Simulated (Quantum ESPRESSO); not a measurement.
## BN: electronic free energy of the static lattice less the lowest against volume, fitted and tested on a withheld row

System: BN, 1 B and 1 N in the cell, space group F-43m. From the study “BN (F-43m): how pressure shifts the optical phonon”.

Method: DFT PBE, scalar-relativistic, plane waves, PseudoDojo norm-conserving pseudopotentials (Quantum ESPRESSO 7.5). Settings shared by all rows: cutoff 92 Ry, 12×12×12 k-mesh, fixed occupations, SCF threshold 1.00e-12 Ry.

Each row is one run; the cell is scaled evenly and the fractional positions agree within 0.0002.

Results; the value marked ? is withheld (times on 4 MPI ranks of Arm Neoverse V1, shared host):

```tsv
volume (Å³/atom)	electronic free energy of the static lattice less the lowest (meV/atom)	time
5.5895	27.35	3.7 s
5.7679	?	4 s
5.9463	0.00	3.8 s
6.1247	5.90	3.9 s
6.3031	22.60	3.6 s
```

What electronic free energy of the static lattice less the lowest should the row at volume = 5.7679 Å³/atom hold? Fit a suitable law to the other rows.

**Law.** Energy against volume follows the Birch–Murnaghan form, which is a polynomial in the Eulerian strain: second order (which fixes B′ at 4), a parabola in t = (V/5.9463)^(−2/3) − 1. In symbols, E = c0 + c1 t + c2 t², with electronic free energy of the static lattice less the lowest in meV/atom.

**Fit.** Least squares on 4 rows gives c0 = -0.023669, c1 = -2.7731 and c2 = 15500.7.

```tsv
volume (Å³/atom)	t	computed	fit	computed − fit
5.5895	0.042116	27.35	27.354	-0.004
5.9463	0	0.00	-0.024	0.024
6.1247	-0.019514	5.90	5.933	-0.033
6.3031	-0.038103	22.60	22.587	0.013
```

The slope vanishes at t = 8.95e-5, so the minimum lies at V = 5.9463 × (1 + t)^(−3/2) = 5.946 Å³/atom. There B = V d²E/dV² = (4/9)(1 + t)² (d²E/dt²) / V = 371 GPa.

**Prediction.** At volume = 5.7679 Å³/atom, t = 0.020515, so the law predicts 6.443 meV/atom. The computed value is 6.52 meV/atom, 0.077 above the prediction. The row lies between fitted rows, so this is an interpolation.

[Host names and launcher messages were left out of these logs when they were recorded.]

[Logs are printed without paths, hosts, clocks, repeated set-up lines and the standing remarks that a program may print on its own settings, such as how far it seeks lower states.]

[Hosts, paths, dates, database ids (printed as entryN), source tags and the programs' standing remarks are cut or masked in the printed files.]
